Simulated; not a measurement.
Consider Gd2CBr, space group P6_3/mmc.

```cif
data_structure
_symmetry_space_group_name_H-M 'P 1'
_symmetry_Int_Tables_number 1
_cell_length_a 3.7359
_cell_length_b 3.7359
_cell_length_c 14.2722
_cell_angle_alpha 90.000
_cell_angle_beta 90.000
_cell_angle_gamma 120.000
_cell_volume 172.50
loop_
_atom_site_label
_atom_site_type_symbol
_atom_site_fract_x
_atom_site_fract_y
_atom_site_fract_z
_atom_site_occupancy
Gd1 Gd 0.33333 0.66667 0.09007 1
Gd2 Gd 0.66667 0.33333 0.59007 1
Gd3 Gd 0.66667 0.33333 0.90993 1
Gd4 Gd 0.33333 0.66667 0.40993 1
C5 C 0.00000 0.00000 0.00000 1
C6 C 0.00000 0.00000 0.50000 1
Br7 Br 0.33333 0.66667 0.75000 1
Br8 Br 0.66667 0.33333 0.25000 1
```

Level of theory: PBEsol with U = 6 eV on Gd f; plane-wave spin-polarised DFT, collinear, default PAW files, self-consistent single point. Settings: cutoff 420 eV, 14×14×4 k-mesh, Fermi-Dirac occupations, smearing width 0.1 eV, search for lower states off, initial order ferro ++++, supercell matrix ([1, 0, 0], [0, 1, 0], [0, 0, 1]), start orbitals atoms, PAW set soft 2, starting moments 7 7 7 7 0 0 0 0 μB. The run is spin-polarised. Functional: PBEsol with U = 6 eV on Gd f. The cell is a computed entry of a database, at its computed volume; whether it is the phase that this substance takes at low temperature was not checked, so the results belong to this structure alone. The program's own search for lower states was off in the run that this rests on. The 4f shell is half filled, so it carries no orbital moment to first order.

Question: Give the site moment at this level of theory.

By Hund's rule a half-filled 4f shell holds seven parallel spins, so Gd carries about 7 μB. The site moments add up to 27.68 μB, near the cell's 29.12 μB; the rest lies between the atoms. Symmetry leaves 3 kinds of site among the 8 atoms, and equivalent atoms carry values of equal size. Of the site moment by atom, the largest in size is 7.01 μB, on Gd1.

Site moment by atom:

```
atom  site moment (μB)
 Gd1              7.01
 Gd2              7.01
 Gd3              7.01
 Gd4              7.01
  C5             -0.16
  C6             -0.16
 Br7             -0.01
 Br8             -0.01
```

Measured cost: 58 s on 4 threads of Arm Neoverse V1, shared host (SCF, PBEsol+U, spin-polarised, Gd2CBr, 8 atoms, k-mesh 14×14×4, cutoff 420 eV).

[Logs and program files are shortened in this print: banners, set-up blocks, solver, clock and traceback lines can be left out without a mark of their own.]

[Logs are printed without paths, hosts, clocks, repeated set-up lines and the standing remarks that a program may print on its own settings, such as how far it seeks lower states.]

[Hosts, paths, dates, database ids (printed as entryN), source tags and the programs' standing remarks are cut or masked in the printed files.]

[Where a cell is said to come from a database of computed structures, the database is the Materials Project.]
